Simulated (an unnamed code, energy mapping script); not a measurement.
## Spin model of CrWN2 from collinear orders

Aim: the exchange couplings of CrWN2 from the energies of a few collinear orders, and the ordering temperature that they give.

Method: PBE with U = 3.5 eV on Cr d, ortho-atomic projectors; plane waves, U on orthogonalised atomic orbitals unless named otherwise, collinear spin, no spin–orbit coupling, in the unnamed code.

This is a report of a sequence of runs, with most program output left out.

### 1. The structure

The structure is trigonal, space group R3m (No. 160). Conventional cell: a = 2.857 Å, b = 2.857 Å, c = 15.989 Å, α = 90.00°, β = 90.00°, γ = 120.00°. Nearest to Cr lie 6 N at 2.11 Å. Nearest to W lie 6 N at 2.13 to 2.14 Å. Nearest to N lie 3 Cr at 2.11 Å and 3 W at 2.14 Å. Nearest to N lie 3 Cr at 2.11 Å and 3 W at 2.13 Å. Farther neighbours and most contacts between anions are not listed.

The cell comes from a database of computed structures, and need not be the one that the compound takes in experiment.

A Hubbard U penalises fractional filling of the shell. It raises the cost of virtual hops to the neighbours, so couplings that rest on such hops usually weaken.

### 2. Which atoms carry moments

One run in the crystal's own cell, under PBE with U = 3.15 eV on Cr d, ortho-atomic projectors, shows which elements keep a moment. Transition or f elements with 0.3 μB or more enter the spin model; moments induced on other atoms do not.

input.yaml

```yaml
crystal:
  lattice:
    - [1.428456856, 0.82471995, 5.329546958]
    - [-1.428456856, 0.82471995, 5.329546958]
    - [0.0, -1.649439901, 5.329546958]
  atoms:
    - { symbol: Cr, position: [0.832094, 0.832094, 0.832094], spin: 3.0 }
    - { symbol: W, position: [0.998388, 0.998388, 0.998388] }
    - { symbol: "N", position: [0.416951, 0.416951, 0.416951] }
    - { symbol: "N", position: [0.247368, 0.247368, 0.247368] }
magnetization:
  spin_polarized: true
kpoints:
  mp_grid: { grid: [10, 10, 10] }
hamiltonian:
  xc: pbe
  hubbard:
    sites: [{ species: Cr, l: d, u_eff: 3.15 }]
    projectors: ortho-atomic
scf:
  occupations: { method: fermi_dirac, width: 0.05 }
output:
  eigenvalues: true
```

Command:

```sh
dft run input.yaml --threads 4 --pin off --max-ram 8192MiB --backend cpu --events-out ev --progress --plain --runs-dir out
```

Wall time 14 s (4 threads of Arm Neoverse V1, shared host); peak memory 0.54 GiB; 52 s of CPU time.

Spin moment in the sphere by atom:

```
atom  spin moment in the sphere (μB)
 Cr1                            2.89
  W2                            0.12
  N3                            0.00
  N4                           -0.04
```

The run ends ferromagnetic; Cr carries the moments.

### 3. Seed run in the crystal's own cell

A corrected shell can settle in several orbital fillings. One parallel run, with an occupation width a fifth wider than the orders use, therefore is to supply the occupation matrices. All orders start from them.

input.yaml, the sections that differ from step 2:

```yaml
kpoints:
  mp_grid: { grid: [15, 15, 15] }
hamiltonian:
  xc: pbe
  hubbard:
    sites: [{ species: Cr, l: d, u_eff: 3.5 }]
    projectors: ortho-atomic
scf:
  occupations: { method: fermi_dirac, width: 0.06 }
# crystal, magnetization, output: as in step 2
```

The job ended after 40 s (4 threads; peak memory 0.94 GiB; 2.6 min of CPU time).

Numbers from this step:

| Item | Value |
| --- | --- |
| final state | ferromagnetic |
| electrons in the corrected shells | 4.759 e |
| largest moment | 2.937 μB |

### 4. Parallel start in cell A (8 atoms)

The parallel order is the zero of energy for this cell and mesh.

input.yaml

```yaml
crystal:
  lattice:
    - [-1.428456856, 2.474159851, 0.0]
    - [-4.285370568, -2.474159851, 0.0]
    - [1.428456856, 0.82471995, 5.329546958]
  atoms:
    - { symbol: Cr, position: [0.5, 0.332094, 0.496282], spin: 3.0 }
    - { symbol: Cr, position: [0.0, 0.832094, 0.496282], spin: 3.0 }
    - { symbol: W, position: [0.5, 0.498388, 0.995164] }
    - { symbol: W, position: [0.0, 0.998388, 0.995164] }
    - { symbol: "N", position: [0.5, 0.916951, 0.250853] }
    - { symbol: "N", position: [0.0, 0.416951, 0.250853] }
    - { symbol: "N", position: [0.5, 0.747368, 0.742104] }
    - { symbol: "N", position: [0.0, 0.247368, 0.742104] }
magnetization:
  spin_polarized: true
kpoints:
  mp_grid: { grid: [13, 8, 7] }
hamiltonian:
  xc: pbe
  hubbard:
    sites:
      - { species: Cr, l: d, u_eff: 3.5 }
      - { site: 0, l: d, u_eff: 3.5, starting_ns: [{ spin: up, occupation_matrix: cr1_major }, { spin: down, occupation_matrix: cr1_minor }] }
      - { site: 1, l: d, u_eff: 3.5, starting_ns: [{ spin: up, occupation_matrix: cr1_major }, { spin: down, occupation_matrix: cr1_minor }] }
    projectors: ortho-atomic
    occupation_matrices:
      cr1_major:
        matrix:
          - [0.972, 0.0, 0.0, 0.0, 0.0]
          - [0.0, 0.707, 0.0, 0.0, -0.179]
          - [0.0, 0.0, 0.707, -0.179, 0.0]
          - [0.0, 0.0, -0.179, 0.872, 0.0]
          - [0.0, -0.179, 0.0, 0.0, 0.872]
      cr1_minor:
        matrix:
          - [0.117, 0.0, 0.0, 0.0, 0.0]
          - [0.0, 0.146, 0.0, 0.0, 0.056]
          - [0.0, 0.0, 0.146, 0.056, 0.0]
          - [0.0, 0.0, 0.056, 0.11, 0.0]
          - [0.0, 0.056, 0.0, 0.0, 0.11]
scf:
  occupations: { method: fermi_dirac, width: 0.05 }
output:
  eigenvalues: true
  write_density: true
  write_potential: true
  elf: true
  volumetric_format: npy
```

Run time: 84 s. Hardware: 4 threads; peak memory 1.4 GiB.

Spin moment in the sphere by atom:

```
atom  spin moment in the sphere (μB)
 Cr1                            2.94
 Cr2                            2.94
  W3                            0.13
  W4                            0.13
  N5                           -0.01
  N6                           -0.01
  N7                           -0.05
  N8                           -0.05
```

The run ends ferromagnetic.

Spin density in the bc plane at fractional x = 0.000, with atoms of Cr and W and N within 0.2 Å of it.

Ten even steps from '_' (-0.1 e/Å³) to '@' (4.2 e/Å³), each cell a mean:
```
____________________________
____________________________
____________________________
____________________________
____________________________
______________________..::..
____________________::**##::
__________________..==@@%%--
____________________::==--..
____________________....____
____________________________
____________________________
____________________________
____________________________
____________________________
```
Columns run along b (4.9 Å), rows up along c (5.6 Å). Atoms in or near the plane, at fractional coordinates: Cr at (0.83, 0.50), W at (0.00, 0.00), N at (0.42, 0.25), N at (0.25, 0.74).

ELF in the bc plane at fractional x = 0.000, with atoms of Cr and W and N within 0.2 Å of it. It is the smooth field of the valence electrons, not physical close to the nuclei.

Ten even steps from '_' (0.05) to '@' (0.92), each cell a mean:
```
--**--..::::::--++**----##==
**--==**##**==::::::....++##
::==##****%%++..________::--
--####..--##++..______......
::####++####--________......
..**%%%%##==..______..==**--
..::++++--..______..**@@@@**
........__..::::..::##@@@@##
________::++####--..**%%##--
______::**%%%%%%**..::--::__
..__..++%%==--####..________
....::**%%----##**..________
++++::++%%####**--......__::
**##==::==++==----==--::--**
__**++........--++**++--**==
```
Columns run along b (4.9 Å), rows up along c (5.6 Å). Atoms in or near the plane, at fractional coordinates: Cr at (0.83, 0.50), W at (0.00, 0.00), N at (0.42, 0.25), N at (0.25, 0.74).

### 5. Compensated +− start in cell A (8 atoms)

This order reverses 4 of the 6 neighbours at 2.86 Å, 4 of the 6 neighbours at 4.95 Å and 4 of the 6 neighbours at 5.58 Å, counted for an average magnetic atom.

input.yaml, as its differences from that of step 4:

```diff
@@ -7,3 +7,3 @@
     - { symbol: Cr, position: [0.5, 0.332094, 0.496282], spin: 3.0 }
-    - { symbol: Cr, position: [0.0, 0.832094, 0.496282], spin: 3.0 }
+    - { symbol: Cr, position: [0.0, 0.832094, 0.496282], spin: -3.0 }
     - { symbol: W, position: [0.5, 0.498388, 0.995164] }
@@ -24,3 +24,3 @@
       - { site: 0, l: d, u_eff: 3.5, starting_ns: [{ spin: up, occupation_matrix: cr1_major }, { spin: down, occupation_matrix: cr1_minor }] }
-      - { site: 1, l: d, u_eff: 3.5, starting_ns: [{ spin: up, occupation_matrix: cr1_major }, { spin: down, occupation_matrix: cr1_minor }] }
+      - { site: 1, l: d, u_eff: 3.5, starting_ns: [{ spin: up, occupation_matrix: cr1_minor }, { spin: down, occupation_matrix: cr1_major }] }
     projectors: ortho-atomic
```

Elapsed: 48 s, on 4 threads; peak memory 1.3 GiB.

Spin moment in the sphere by atom:

```
atom  spin moment in the sphere (μB)
 Cr1                            2.87
 Cr2                           -2.87
  W3                            0.02
  W4                           -0.02
  N5                            0.01
  N6                           -0.01
  N7                            0.01
  N8                           -0.01
```

The run ends antiferromagnetic, 174.85 meV a magnetic atom below the parallel order of its cell (energies taken at zero occupation width, not the printed F).

Spin density in the bc plane at fractional x = 0.000, with atoms of Cr and W and N within 0.2 Å of it.

Ten even steps from '0' (-4.1 e/Å³) to '9' (0.1 e/Å³), each cell a mean:
```
99999999999999
99999999999999
99999999999999
99999999999999
99999999999999
99999999999878
99999999997326
99999999985016
99999999997568
99999999998899
99999999999999
99999999999999
99999999999999
99999999999999
99999999999999
```
Columns run along b (4.9 Å), rows up along c (5.6 Å). Atoms in or near the plane, at fractional coordinates: Cr at (0.83, 0.50), W at (0.00, 0.00), N at (0.42, 0.25), N at (0.25, 0.74).

ELF in the bc plane at fractional x = 0.000, with atoms of Cr and W and N within 0.2 Å of it. It is the smooth field of the valence electrons, not physical close to the nuclei.

Ten even steps from '_' (0.05) to '@' (0.92), each cell a mean:
```
--**--..::::::--++**----##==
**--==**##**==--::::....++##
::==##****%%++..______..::--
--####..--##++________....::
::####++####--________......
..++%%%%##==..______::==**--
..::++++--..______..**@@@@**
........__..::::..::##@@@@##
________::++##**--..**%%##--
______::**%%%%%%**..::--::__
____..++%%==--####::________
....::**%%----##**..________
++++::++%%####**--......__::
**##==::==++==----==--::--**
__**++........--++**++--**==
```
Columns run along b (4.9 Å), rows up along c (5.6 Å). Atoms in or near the plane, at fractional coordinates: Cr at (0.83, 0.50), W at (0.00, 0.00), N at (0.42, 0.25), N at (0.25, 0.74).

### 6. Another try at this order

The input is changed once more, to see how this run answers a poor choice.

input.yaml, as its differences from that of step 5:

```diff
@@ -17,3 +17,3 @@
 kpoints:
-  mp_grid: { grid: [13, 8, 7] }
+  mp_grid: { grid: [13, 8, 7], kspacing: 0.3 }
 hamiltonian:
@@ -43,7 +43,4 @@
   occupations: { method: fermi_dirac, width: 0.05 }
+  max_iter: 60
 output:
   eigenvalues: true
-  write_density: true
-  write_potential: true
-  elf: true
-  volumetric_format: npy
```

Run time: 0.05 s. Hardware: 4 threads; peak memory 0.082 GiB.

The program refused the input before any cycle.

The program's message: “Error: invalid value for `kpoints.mp_grid.kspacing`: mutually exclusive with `grid` — set one or the other”

The change that led to it: kpoints.mp_grid.kspacing = 0.3.

### 7. Run 3 (parallel; cell B, 12 atoms)

The parallel order again, as the reference for this cell.

input.yaml

```yaml
crystal:
  lattice:
    - [-2.856913712, 0.0, 0.0]
    - [-1.428456856, 0.82471995, 5.329546958]
    - [-1.428456856, 7.422479553, 0.0]
  atoms:
    - { symbol: Cr, position: [0.890541333, 0.496282, 0.722635333], spin: 3.0 }
    - { symbol: Cr, position: [0.223874667, 0.496282, 0.055968667], spin: 3.0 }
    - { symbol: Cr, position: [0.557208, 0.496282, 0.389302], spin: 3.0 }
    - { symbol: W, position: [0.668816, 0.995164, 0.667204] }
    - { symbol: W, position: [0.002149333, 0.995164, 0.000537333] }
    - { symbol: W, position: [0.335482667, 0.995164, 0.333870667] }
    - { symbol: "N", position: [0.444065333, 0.250853, 0.861016333] }
    - { symbol: "N", position: [0.777398667, 0.250853, 0.194349667] }
    - { symbol: "N", position: [0.110732, 0.250853, 0.527683] }
    - { symbol: "N", position: [0.670176, 0.742104, 0.917544] }
    - { symbol: "N", position: [0.003509333, 0.742104, 0.250877333] }
    - { symbol: "N", position: [0.336842667, 0.742104, 0.584210667] }
magnetization:
  spin_polarized: true
kpoints:
  mp_grid: { grid: [13, 13, 13] }
hamiltonian:
  xc: pbe
  hubbard:
    sites:
      - { species: Cr, l: d, u_eff: 3.5 }
      - { site: 0, l: d, u_eff: 3.5, starting_ns: [{ spin: up, occupation_matrix: cr1_major }, { spin: down, occupation_matrix: cr1_minor }] }
      - { site: 1, l: d, u_eff: 3.5, starting_ns: [{ spin: up, occupation_matrix: cr1_major }, { spin: down, occupation_matrix: cr1_minor }] }
      - { site: 2, l: d, u_eff: 3.5, starting_ns: [{ spin: up, occupation_matrix: cr1_major }, { spin: down, occupation_matrix: cr1_minor }] }
    projectors: ortho-atomic
    occupation_matrices:
      cr1_major:
        matrix:
          - [0.972, 0.0, 0.0, 0.0, 0.0]
          - [0.0, 0.707, 0.0, 0.0, -0.179]
          - [0.0, 0.0, 0.707, -0.179, 0.0]
          - [0.0, 0.0, -0.179, 0.872, 0.0]
          - [0.0, -0.179, 0.0, 0.0, 0.872]
      cr1_minor:
        matrix:
          - [0.117, 0.0, 0.0, 0.0, 0.0]
          - [0.0, 0.146, 0.0, 0.0, 0.056]
          - [0.0, 0.0, 0.146, 0.056, 0.0]
          - [0.0, 0.0, 0.056, 0.11, 0.0]
          - [0.0, 0.056, 0.0, 0.0, 0.11]
scf:
  occupations: { method: fermi_dirac, width: 0.05 }
output:
  eigenvalues: true
```

It took 11 min on 4 threads; peak memory 7.3 GiB.

The run ends ferromagnetic. For each magnetic atom its energy differs from the parallel run of the first cell by -0.31 meV, an error that one common reference would have brought in.

### 8. Run 4 (uncompensated ++−; cell B, 12 atoms)

Reversing part of the moments probes the couplings between the two sets.

input.yaml, as its differences from that of step 7:

```diff
@@ -8,3 +8,3 @@
     - { symbol: Cr, position: [0.223874667, 0.496282, 0.055968667], spin: 3.0 }
-    - { symbol: Cr, position: [0.557208, 0.496282, 0.389302], spin: 3.0 }
+    - { symbol: Cr, position: [0.557208, 0.496282, 0.389302], spin: -3.0 }
     - { symbol: W, position: [0.668816, 0.995164, 0.667204] }
@@ -29,3 +29,3 @@
       - { site: 1, l: d, u_eff: 3.5, starting_ns: [{ spin: up, occupation_matrix: cr1_major }, { spin: down, occupation_matrix: cr1_minor }] }
-      - { site: 2, l: d, u_eff: 3.5, starting_ns: [{ spin: up, occupation_matrix: cr1_major }, { spin: down, occupation_matrix: cr1_minor }] }
+      - { site: 2, l: d, u_eff: 3.5, starting_ns: [{ spin: up, occupation_matrix: cr1_minor }, { spin: down, occupation_matrix: cr1_major }] }
     projectors: ortho-atomic
```

Run time: 13 min. Hardware: 4 threads; peak memory 7.4 GiB.

The run was stopped unfinished when the time set aside for it ran out, so what it printed is not taken as a result.

### 9. Parallel start in cell C (8 atoms)

A new cell needs its own zero of energy.

input.yaml

```yaml
crystal:
  lattice:
    - [1.428456856, -2.474159851, 0.0]
    - [2.856913712, 0.0, 0.0]
    - [1.428456856, -0.824719951, 10.659093916]
  atoms:
    - { symbol: Cr, position: [0.583953, 0.583953, 0.248141], spin: 3.0 }
    - { symbol: Cr, position: [0.083953, 0.083953, 0.748141], spin: 3.0 }
    - { symbol: W, position: [0.500806, 0.500806, 0.497582] }
    - { symbol: W, position: [0.000806, 0.000806, 0.997582] }
    - { symbol: "N", position: [0.7915245, 0.7915245, 0.6254265] }
    - { symbol: "N", position: [0.2915245, 0.2915245, 0.1254265] }
    - { symbol: "N", position: [0.876316, 0.876316, 0.371052] }
    - { symbol: "N", position: [0.376316, 0.376316, 0.871052] }
magnetization:
  spin_polarized: true
kpoints:
  mp_grid: { grid: [14, 14, 14] }
hamiltonian:
  xc: pbe
  hubbard:
    sites:
      - { species: Cr, l: d, u_eff: 3.5 }
      - { site: 0, l: d, u_eff: 3.5, starting_ns: [{ spin: up, occupation_matrix: cr1_major }, { spin: down, occupation_matrix: cr1_minor }] }
      - { site: 1, l: d, u_eff: 3.5, starting_ns: [{ spin: up, occupation_matrix: cr1_major }, { spin: down, occupation_matrix: cr1_minor }] }
    projectors: ortho-atomic
    occupation_matrices:
      cr1_major:
        matrix:
          - [0.972, 0.0, 0.0, 0.0, 0.0]
          - [0.0, 0.707, 0.0, 0.0, -0.179]
          - [0.0, 0.0, 0.707, -0.179, 0.0]
          - [0.0, 0.0, -0.179, 0.872, 0.0]
          - [0.0, -0.179, 0.0, 0.0, 0.872]
      cr1_minor:
        matrix:
          - [0.117, 0.0, 0.0, 0.0, 0.0]
          - [0.0, 0.146, 0.0, 0.0, 0.056]
          - [0.0, 0.0, 0.146, 0.056, 0.0]
          - [0.0, 0.0, 0.056, 0.11, 0.0]
          - [0.0, 0.056, 0.0, 0.0, 0.11]
scf:
  occupations: { method: fermi_dirac, width: 0.05 }
output:
  eigenvalues: true
```

Wall time 1.9 min (4 threads); peak memory 1.9 GiB.

The run ends ferromagnetic. For each magnetic atom its energy differs from the parallel run of the first cell by -0.43 meV, an error that one common reference would have brought in.

### 10. Order 6: compensated +−, cell C of 8 atoms

This order reverses 0 of the 6 neighbours at 2.86 Å, 0 of the 6 neighbours at 4.95 Å and 6 of the 6 neighbours at 5.58 Å, counted for an average magnetic atom.

input.yaml, as its differences from that of step 9:

```diff
@@ -7,3 +7,3 @@
     - { symbol: Cr, position: [0.583953, 0.583953, 0.248141], spin: 3.0 }
-    - { symbol: Cr, position: [0.083953, 0.083953, 0.748141], spin: 3.0 }
+    - { symbol: Cr, position: [0.083953, 0.083953, 0.748141], spin: -3.0 }
     - { symbol: W, position: [0.500806, 0.500806, 0.497582] }
@@ -24,3 +24,3 @@
       - { site: 0, l: d, u_eff: 3.5, starting_ns: [{ spin: up, occupation_matrix: cr1_major }, { spin: down, occupation_matrix: cr1_minor }] }
-      - { site: 1, l: d, u_eff: 3.5, starting_ns: [{ spin: up, occupation_matrix: cr1_major }, { spin: down, occupation_matrix: cr1_minor }] }
+      - { site: 1, l: d, u_eff: 3.5, starting_ns: [{ spin: up, occupation_matrix: cr1_minor }, { spin: down, occupation_matrix: cr1_major }] }
     projectors: ortho-atomic
```

The job ended after 1.9 min (4 threads; peak memory 1.9 GiB; 7.4 min of CPU time).

The run ends antiferromagnetic, 1.32 meV a magnetic atom above the parallel order of its cell (energies taken at zero occupation width, not the printed F).

### 11. Parallel start in cell D (8 atoms)

This run holds the same structure in another cell (b 2.857 → 4.948 Å, c 10.786 → 5.579 Å, α 82.4 → 98.5°, β 82.4 → 104.8°, γ 60.0 → 90.0°).

input.yaml

```yaml
crystal:
  lattice:
    - [-2.856913712, 0.0, 0.0]
    - [0.0, 4.948319702, 0.0]
    - [1.428456856, -0.82471995, -5.329546958]
  atoms:
    - { symbol: Cr, position: [0.751859, 0.583953, 0.503718], spin: 3.0 }
    - { symbol: Cr, position: [0.251859, 0.083953, 0.503718], spin: 3.0 }
    - { symbol: W, position: [0.502418, 0.500806, 0.004836] }
    - { symbol: W, position: [0.002418, 0.000806, 0.004836] }
    - { symbol: "N", position: [0.3745735, 0.7915245, 0.749147] }
    - { symbol: "N", position: [0.8745735, 0.2915245, 0.749147] }
    - { symbol: "N", position: [0.628948, 0.876316, 0.257896] }
    - { symbol: "N", position: [0.128948, 0.376316, 0.257896] }
magnetization:
  spin_polarized: true
kpoints:
  mp_grid: { grid: [13, 8, 13] }
hamiltonian:
  xc: pbe
  hubbard:
    sites:
      - { species: Cr, l: d, u_eff: 3.5 }
      - { site: 0, l: d, u_eff: 3.5, starting_ns: [{ spin: up, occupation_matrix: cr1_major }, { spin: down, occupation_matrix: cr1_minor }] }
      - { site: 1, l: d, u_eff: 3.5, starting_ns: [{ spin: up, occupation_matrix: cr1_major }, { spin: down, occupation_matrix: cr1_minor }] }
    projectors: ortho-atomic
    occupation_matrices:
      cr1_major:
        matrix:
          - [0.972, 0.0, 0.0, 0.0, 0.0]
          - [0.0, 0.707, 0.0, 0.0, -0.179]
          - [0.0, 0.0, 0.707, -0.179, 0.0]
          - [0.0, 0.0, -0.179, 0.872, 0.0]
          - [0.0, -0.179, 0.0, 0.0, 0.872]
      cr1_minor:
        matrix:
          - [0.117, 0.0, 0.0, 0.0, 0.0]
          - [0.0, 0.146, 0.0, 0.0, 0.056]
          - [0.0, 0.0, 0.146, 0.056, 0.0]
          - [0.0, 0.0, 0.056, 0.11, 0.0]
          - [0.0, 0.056, 0.0, 0.0, 0.11]
scf:
  occupations: { method: fermi_dirac, width: 0.05 }
output:
  eigenvalues: true
```

It took 2.4 min on 4 threads; peak memory 2.3 GiB.

The run ends ferromagnetic. For each magnetic atom its energy differs from the parallel run of the first cell by -0.21 meV, an error that one common reference would have brought in.

(Part 1 of 2 ends here.)

[Logs and program files are shortened in this print: banners, set-up blocks, solver, clock and traceback lines can be left out without a mark of their own.]

[Logs are printed without paths, hosts, clocks, repeated set-up lines and the standing remarks that a program may print on its own settings, such as how far it seeks lower states.]

[Hosts, paths, dates, database ids (printed as entryN), source tags and the programs' standing remarks are cut or masked in the printed files.]

[Where a cell is said to come from a database of computed structures, the database is the Materials Project.]
